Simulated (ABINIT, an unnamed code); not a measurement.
## Converging GW for SnS2 (Berndtite-2T) in ABINIT

Aim: raise bands and screening cutoff together for SnS2 (Berndtite-2T) and follow gap and time.

Program: ABINIT 10.8.3. Level of theory: PBE and many-body steps on it, plane waves. Results are calculated unless marked as measured.

The database entry behind the starting cell differs from later determinations by our own check (c about 0.5 % short), so it need not match the best structure at ambient conditions.

**1. Set-up**

The structure is trigonal, space group P-3m1 (No. 164). The conventional cell has a = 3.639 Å, b = 3.639 Å, c = 5.868 Å, α = 90.00°, β = 90.00°, γ = 120.00°. Sn has 6 S at 2.56 Å nearest. S has 3 Sn at 2.56 Å nearest. Farther neighbours and most contacts between anions are not listed.

The cell and positions come from the Crystallography Open Database and are kept as given unless a step says otherwise.

**2. Empty states on the mesh, 3×3×4 mesh, 457 bands**

This step: ABINIT 10.8.3; DFT, PBE, plane waves, norm-conserving pseudopotentials.

The sums over transitions need many empty states on a uniform mesh; this step solves for them.

Contents of run.abi:

```
acell 3*1.0 Angstrom
rprim 
  3.639000000016 -0.000000000004 0.000000000000
  -1.819500000005 3.151466444388 0.000000000000
  0.000000000000 0.000000000000 5.868000000000
ntypat 2
znucl 50 16
natom 3
typat 1 2 2
xred 
  0.000000000000 0.000000000000 0.000000000000
  0.333333333333 0.666666666667 0.250000000000
  0.666666666667 0.333333333333 0.750000000000
pp_dirpath "pseudos"
pseudos "Sn.upf, S.upf"
ecut 38
ngkpt 3 3 4
nshiftk 1
shiftk 0 0 0
kptopt 1
chksymbreak 0
irdden 1
istwfk *1
nband 457
prtvol 0
optdriver 6
gwr_task "HDIAGO"
paral_kgb 0
occopt 1
indata_prefix "in"
outdata_prefix "out"
tmpdata_prefix "tmp"
```

Command:

```sh
OMP_NUM_THREADS=1 mpirun -n 8 abinit run.abi > log
```

What it wrote:

```text
.Version 10.8.3 of ABINIT. v10.8.2 released Aug 2026.

 Symmetries : space group P-3 m 1 (#164); Bravais hP (primitive hexag.)
[... echo of the input left out ...]
== DATASET  1 ==================================================================
-   mpi_nproc: 8, omp_nthreads: 1 (-1 if OMP is not activated)

--- !DatasetInfo
iteration_state: {dtset: 1, }
dimensions: {natom: 3, nkpt: 10, mband: 457, nsppol: 1, nspinor: 1, nspden: 1, mpw: 5155, }
cutoff_energies: {ecut:  38.0, pawecutdg:  -1.0, }
[...]
Indirect band gap semiconductor
 Fundamental gap:     1.733 (eV)
   VBM:     4.862 (eV) at k: [ 0.0000E+00,  0.0000E+00,  0.0000E+00]
   CBM:     6.594 (eV) at k: [-3.3333E-01,  0.0000E+00,  2.5000E-01]
 Direct gap:         1.967 (eV) at k: [ 0.0000E+00,  0.0000E+00,  0.0000E+00]

== END DATASET(S) ==============================================================
================================================================================

 -outvars: echo values of variables after computation  --------
           etotal      0.0000000000E+00
            nband         457
             nkpt          10
          spgroup         164
 [... the other variables as echoed above ...]

 Calculation completed.
```

Wall time 3.1 min (8 MPI ranks of Arm Neoverse V1, shared host); peak memory 12 GiB.

This step gave:

```
gap                                                           : 1.733 eV
k of the valence top                                          : 0, 0, 0
k of the conduction bottom                                    : -0.3333, 0, 0.25
least direct gap                                              : 1.967 eV
k points computed                                             : 10
lowest point of the top converged band, above the valence top : 188.3102 eV
```

On this mesh the gap is 1.733 eV.

The density comes from a self-consistent run that is not shown.

**3. Screening, 3×3×4 mesh, 71 bands, screening to 95.2 eV**

The RPA dielectric matrix is built and inverted for each q.

This step: RPA screening on PBE, plane waves, norm-conserving pseudopotentials.

Changes to run.abi since step 2:

```diff
@@ -21,10 +21,11 @@
 chksymbreak 0
-irdden 1
 istwfk *1
-nband 457
-prtvol 0
-optdriver 6
-gwr_task "HDIAGO"
-paral_kgb 0
 occopt 1
+irdwfk 1
+optdriver 3
+nband 71
+ecuteps 3.5
+inclvkb 2
+awtr 1
+symchi 1
 indata_prefix "in"
```

What it wrote:

```text
.Version 10.8.3 of ABINIT. v10.8.2 released Aug 2026.

 Symmetries : space group P-3 m 1 (#164); Bravais hP (primitive hexag.)
[... echo of the input left out ...]
== DATASET  1 ==================================================================
-   mpi_nproc: 8, omp_nthreads: 1 (-1 if OMP is not activated)

--- !DatasetInfo
iteration_state: {dtset: 1, }
dimensions: {natom: 3, nkpt: 10, mband: 71, nsppol: 1, nspinor: 1, nspden: 1, mpw: 5155, }
cutoff_energies: {ecut:  38.0, pawecutdg:  -1.0, }
electrons: {nelect:   3.40000000E+01, charge:   0.00000000E+00, occopt:   1.00000000E+00, tsmear:   1.00000000E-02, }

 SCREENING: Calculation of the susceptibility and dielectric matrices

 Based on a program developped by R.W. Godby, V. Olevano, G. Onida, and L. Reining.
 Incorporated in ABINIT by V. Olevano, G.-M. Rignanese, and M. Torrent.
.Using double precision arithmetic ; gwpc =  8

[... cell and pseudopotentials left out ...]
--------------------------------------------------------------------------------

 ==== K-mesh for the wavefunctions ====
 Number of points in the irreducible wedge :    10
[... list of points left out ...]
 Together with 12 symmetry operations and time-reversal symmetry
 yields    36 points in the full Brillouin Zone.

 ==== Q-mesh for the screening function ====
 Number of points in the irreducible wedge :    10
[... list of points left out ...]
 Together with 12 symmetry operations and time-reversal symmetry
 yields    36 points in the full Brillouin Zone.

 setmesh: FFT mesh size selected  =    24x   24x   40
          total number of points  =        23040

 vcoul_init : cutoff-mode = AUXILIARY_FUNCTION
 q-points for optical limit:   1
     1)      0.000010    0.000020    0.000030

- screening: taking advantage of time-reversal symmetry
- Maximum band index for partially occupied states nbvw = 17
- Remaining bands to be divided among processors   nbcw = 54
- Number of bands treated by each node ~6

 Number of electrons calculated from density =   34.0000; Expected =   34.0000
 average of density, n =  0.074868
 r_s =    1.4719
 omega_plasma =   26.3939 [eV]

 calculating chi0 at frequencies [eV] :
  1    0.000000E+00    0.000000E+00
  2    0.000000E+00    2.639395E+01

--------------------------------------------------------------------------------
  q-point number  1        q = ( 0.000000, 0.000000, 0.000000) [r.l.u.]
--------------------------------------------------------------------------------
[... chi0 elements left out ...]
 For q-point:  0.000010 0.000020 0.000030
  dielectric constant =  10.8249
  dielectric constant without local fields =  12.6034

  Average fulfillment of the sum rule on Im[epsilon] for q-point    1 :     46.67  [%]
[... wings left out ...]
  q-point number  2        q = ( 0.333333, 0.000000, 0.000000) [r.l.u.]
--------------------------------------------------------------------------------
[... chi0 elements left out ...]
  Average fulfillment of the sum rule on Im[epsilon] for q-point    2 :     52.23  [%]

 [... 8 further q-points ...]
```

Elapsed: 15 s, on 8 MPI ranks; peak memory 1.5 GiB; 2 min of CPU time.

This step gave:

- ε∞ with local fields, on this mesh, along the program's q direction: 10.82
- the same without local fields: 12.60
- plasma frequency: 26.39 eV
- plane waves in the screening matrix: 135

Local fields lower ε∞ by 14 %. On a Γ-centred mesh this coarse the value itself is usually too large, while a short band sum pulls it down.

**4. 71 bands, 95.2 eV**

The self-energy is evaluated for the states that the input lists, and the levels follow from it, in one-shot runs by the linearised quasiparticle equation.

This step: G0W0 on PBE, plane waves, norm-conserving pseudopotentials.

Changes to run.abi since step 3:

```diff
@@ -24,8 +24,17 @@
 irdwfk 1
-optdriver 3
+optdriver 4
 nband 71
+gwcalctyp 0
+ecutsigx 38
+symsigma 1
+nkptgw 2
+kptgw 
+  0.0000000000 0.0000000000 0.0000000000
+  -0.3333333333 0.0000000000 0.2500000000
+bdgw 
+  15 19
+  16 19
 ecuteps 3.5
-inclvkb 2
-awtr 1
-symchi 1
+irdscr 1
+ppmodel 1
 indata_prefix "in"
```

What it wrote:

```text
.Version 10.8.3 of ABINIT. v10.8.2 released Aug 2026.

 Symmetries : space group P-3 m 1 (#164); Bravais hP (primitive hexag.)
[... echo of the input left out ...]
== DATASET  1 ==================================================================
-   mpi_nproc: 8, omp_nthreads: 1 (-1 if OMP is not activated)

--- !DatasetInfo
iteration_state: {dtset: 1, }
dimensions: {natom: 3, nkpt: 10, mband: 71, nsppol: 1, nspinor: 1, nspden: 1, mpw: 5155, }
cutoff_energies: {ecut:  38.0, pawecutdg:  -1.0, }
electrons: {nelect:   3.40000000E+01, charge:   0.00000000E+00, occopt:   1.00000000E+00, tsmear:   1.00000000E-02, }

 SIGMA: Calculation of the GW corrections

 Based on a program developped by R.W. Godby, V. Olevano, G. Onida, and L. Reining.
 Incorporated in ABINIT by V. Olevano, G.-M. Rignanese, and M. Torrent.
.Using double precision arithmetic ; gwpc =  8

[... cell and pseudopotentials left out ...]
--------------------------------------------------------------------------------

 ==== K-mesh for the wavefunctions ====
 Number of points in the irreducible wedge :    10
[... list of points left out ...]
 Together with 12 symmetry operations and time-reversal symmetry
 yields    36 points in the full Brillouin Zone.

 ==== Q-mesh for screening function ====
 Number of points in the irreducible wedge :    10
[... list of points left out ...]
 Together with 12 symmetry operations and time-reversal symmetry
 yields    36 points in the full Brillouin Zone.

 vcoul_init : cutoff-mode = AUXILIARY_FUNCTION
 q-points for optical limit:   1
     1)      0.000010    0.000020    0.000030
 setmesh: FFT mesh size selected  =    36x   36x   64
          total number of points  =        82944

 Number of electrons calculated from density =   34.0000; Expected =   34.0000
 average of density, n =  0.074868
 r_s =    1.4719
 omega_plasma =   26.3939 [eV]

 === KS Band Gaps ===
  >>>> For spin  1
   Minimum direct gap =   1.9668 [eV], located at k-point      :   0.0000  0.0000  0.0000
   Fundamental gap    =   1.7326 [eV], Top of valence bands at :   0.0000  0.0000  0.0000
                                       Bottom of conduction at :  -0.3333  0.0000  0.2500
 SIGMA fundamental parameters:
 PLASMON POLE MODEL  1
 number of plane-waves for SigmaX                 5155
 number of plane-waves for SigmaC and W            135
 number of plane-waves for wavefunctions          5155
 number of bands                                    71
 number of independent spin polarizations            1
 number of spinorial components                      1
 number of k-points in IBZ                          10
 number of q-points in IBZ                          10
 number of symmetry operations                      12
 number of k-points in BZ                           36
 number of q-points in BZ                           36
 number of frequencies for dSigma/dE                 9
 frequency step for dSigma/dE [eV]                0.25
 number of omega for Sigma on real axis              0
 max omega for Sigma on real axis  [eV]           0.00
 zcut for avoiding poles [eV]                     0.10

 EPSILON^-1 parameters (SCR file):
 dimension of the eps^-1 matrix on file            135
 dimension of the eps^-1 matrix used               135
 number of plane-waves for wavefunctions          5155
 number of bands                                    71
 number of q-points in IBZ                          10
 number of frequencies                               2
 number of real frequencies                          1
 number of imag frequencies                          1

 matrix elements of self-energy operator (all in [eV])

 Perturbative Calculation

--- !SelfEnergy_ee
iteration_state: {dtset: 1, }
kpoint     : [   0.000,    0.000,    0.000, ]
spin       : 1
KS_gap     :    1.967
QP_gap     :    2.988
Delta_QP_KS:    1.021
data: !SigmaeeData |
     Band     E0 <VxcDFT>   SigX SigC(E0)      Z dSigC/dE  Sig(E)    E-E0       E
       15   4.476 -13.684 -16.146   2.306   0.777  -0.287 -13.805  -0.121   4.354
       16   4.476 -13.684 -16.146   2.306   0.777  -0.287 -13.805  -0.121   4.354
       17   4.862 -13.525 -15.648   2.020   0.782  -0.279 -13.606  -0.081   4.781
       18   6.828 -13.105  -9.127  -2.816   0.809  -0.236 -12.165   0.940   7.769
       19   8.516 -10.945  -6.271  -3.671   0.818  -0.223 -10.125   0.820   9.336

--- !SelfEnergy_ee
iteration_state: {dtset: 1, }
kpoint     : [  -0.333,    0.000,    0.250, ]
spin       : 1
KS_gap     :    2.150
QP_gap     :    3.198
Delta_QP_KS:    1.048
data: !SigmaeeData |
     Band     E0 <VxcDFT>   SigX SigC(E0)      Z dSigC/dE  Sig(E)    E-E0       E
       16   4.028 -13.011 -15.554   2.319   0.779  -0.284 -13.186  -0.175   3.853
       17   4.444 -13.515 -15.948   2.254   0.778  -0.285 -13.655  -0.140   4.304
       18   6.594 -12.705  -8.907  -2.672   0.806  -0.240 -11.797   0.908   7.502
       19   9.768 -11.195  -6.414  -3.740   0.812  -0.232 -10.350   0.845  10.613

== END DATASET(S) ==============================================================
================================================================================

 -outvars: echo values of variables after computation  --------
           etotal      0.0000000000E+00
            nband          71
             nkpt          10
          spgroup         164
 [... the other variables as echoed above ...]

 Calculation completed.
```

Run time: 4.7 s. Hardware: 8 MPI ranks; peak memory 1.2 GiB; 37 s of CPU time.

Numbers from this step:

| Quantity | Value |
| --- | --- |
| G0W0 gap on the points computed | 2.721 eV |
| starting gap on the mesh | 1.733 eV |
| k of the valence top | 0, 0, 0 |
| k of the conduction bottom | -0.3333, 0, 0.25 |
| Z at the valence top | 0.782 |
| Z at the conduction bottom | 0.806 |
| least direct G0W0 gap on the computed points | 2.988 eV |

The gap on the mesh goes from 1.73 eV to 2.72 eV, a correction of +0.99 eV.

**5. Screening, 3×3×4 mesh, 193 bands, screening to 176.9 eV**

This step: RPA screening on PBE, plane waves, norm-conserving pseudopotentials.

Changes to run.abi since step 4:

```diff
@@ -24,17 +24,8 @@
 irdwfk 1
-optdriver 4
-nband 71
-gwcalctyp 0
-ecutsigx 38
-symsigma 1
-nkptgw 2
-kptgw 
-  0.0000000000 0.0000000000 0.0000000000
-  -0.3333333333 0.0000000000 0.2500000000
-bdgw 
-  15 19
-  16 19
-ecuteps 3.5
-irdscr 1
-ppmodel 1
+optdriver 3
+nband 193
+ecuteps 6.5
+inclvkb 2
+awtr 1
+symchi 1
 indata_prefix "in"
```

What it wrote:

```text
.Version 10.8.3 of ABINIT. v10.8.2 released Aug 2026.

 Symmetries : space group P-3 m 1 (#164); Bravais hP (primitive hexag.)
[... echo of the input left out ...]
== DATASET  1 ==================================================================
-   mpi_nproc: 8, omp_nthreads: 1 (-1 if OMP is not activated)

--- !DatasetInfo
iteration_state: {dtset: 1, }
dimensions: {natom: 3, nkpt: 10, mband: 193, nsppol: 1, nspinor: 1, nspden: 1, mpw: 5155, }
cutoff_energies: {ecut:  38.0, pawecutdg:  -1.0, }
electrons: {nelect:   3.40000000E+01, charge:   0.00000000E+00, occopt:   1.00000000E+00, tsmear:   1.00000000E-02, }

 SCREENING: Calculation of the susceptibility and dielectric matrices

 Based on a program developped by R.W. Godby, V. Olevano, G. Onida, and L. Reining.
 Incorporated in ABINIT by V. Olevano, G.-M. Rignanese, and M. Torrent.
.Using double precision arithmetic ; gwpc =  8

[... cell and pseudopotentials left out ...]
--------------------------------------------------------------------------------

 ==== K-mesh for the wavefunctions ====
 Number of points in the irreducible wedge :    10
[... list of points left out ...]
 Together with 12 symmetry operations and time-reversal symmetry
 yields    36 points in the full Brillouin Zone.

 ==== Q-mesh for the screening function ====
 Number of points in the irreducible wedge :    10
[... list of points left out ...]
 Together with 12 symmetry operations and time-reversal symmetry
 yields    36 points in the full Brillouin Zone.

 setmesh: FFT mesh size selected  =    24x   24x   45
          total number of points  =        25920

 vcoul_init : cutoff-mode = AUXILIARY_FUNCTION
 q-points for optical limit:   1
     1)      0.000010    0.000020    0.000030

- screening: taking advantage of time-reversal symmetry
- Maximum band index for partially occupied states nbvw = 17
- Remaining bands to be divided among processors   nbcw = 176
- Number of bands treated by each node ~22

 Number of electrons calculated from density =   34.0000; Expected =   34.0000
 average of density, n =  0.074868
 r_s =    1.4719
 omega_plasma =   26.3939 [eV]

 calculating chi0 at frequencies [eV] :
  1    0.000000E+00    0.000000E+00
  2    0.000000E+00    2.639395E+01

--------------------------------------------------------------------------------
  q-point number  1        q = ( 0.000000, 0.000000, 0.000000) [r.l.u.]
--------------------------------------------------------------------------------
[... chi0 elements left out ...]
 For q-point:  0.000010 0.000020 0.000030
  dielectric constant =  10.8508
  dielectric constant without local fields =  12.6274

  Average fulfillment of the sum rule on Im[epsilon] for q-point    1 :     74.98  [%]
[... wings left out ...]
  q-point number  2        q = ( 0.333333, 0.000000, 0.000000) [r.l.u.]
--------------------------------------------------------------------------------
[... chi0 elements left out ...]
  Average fulfillment of the sum rule on Im[epsilon] for q-point    2 :     78.67  [%]

 [... 8 further q-points ...]
```

Wall time 74 s (8 MPI ranks); peak memory 2.2 GiB.

Numbers from this step:

```
ε∞ with local fields, on this mesh, along the program's q direction : 10.85
the same without local fields                                       : 12.63
plasma frequency                                                    : 26.39 eV
plane waves in the screening matrix                                 : 373
```

[end of part 1 of 2]

[Paths, hosts, dates, memory and timing lines, banners, echoed tables and standing remarks are left out of the program output.]

[Logs are printed without paths, hosts, clocks, repeated set-up lines and the standing remarks that a program may print on its own settings, such as how far it seeks lower states.]

[Runs of the session that timed out or met a known fault of the program may be left out.]

[Hosts, paths, dates, database ids (printed as entryN), source tags and the programs' standing remarks are cut or masked in the printed files.]

[G0W0 gaps are taken among the corrected bands and points alone; a level outside them can change the order at an edge.]

[Where the unnamed code stands beside ABINIT at settings called matched, ABINIT's density can come from a denser mesh and the files from another edition; pairs whose starting gaps differed by over 0.03 eV were left out, so agreement reads better than it is.]
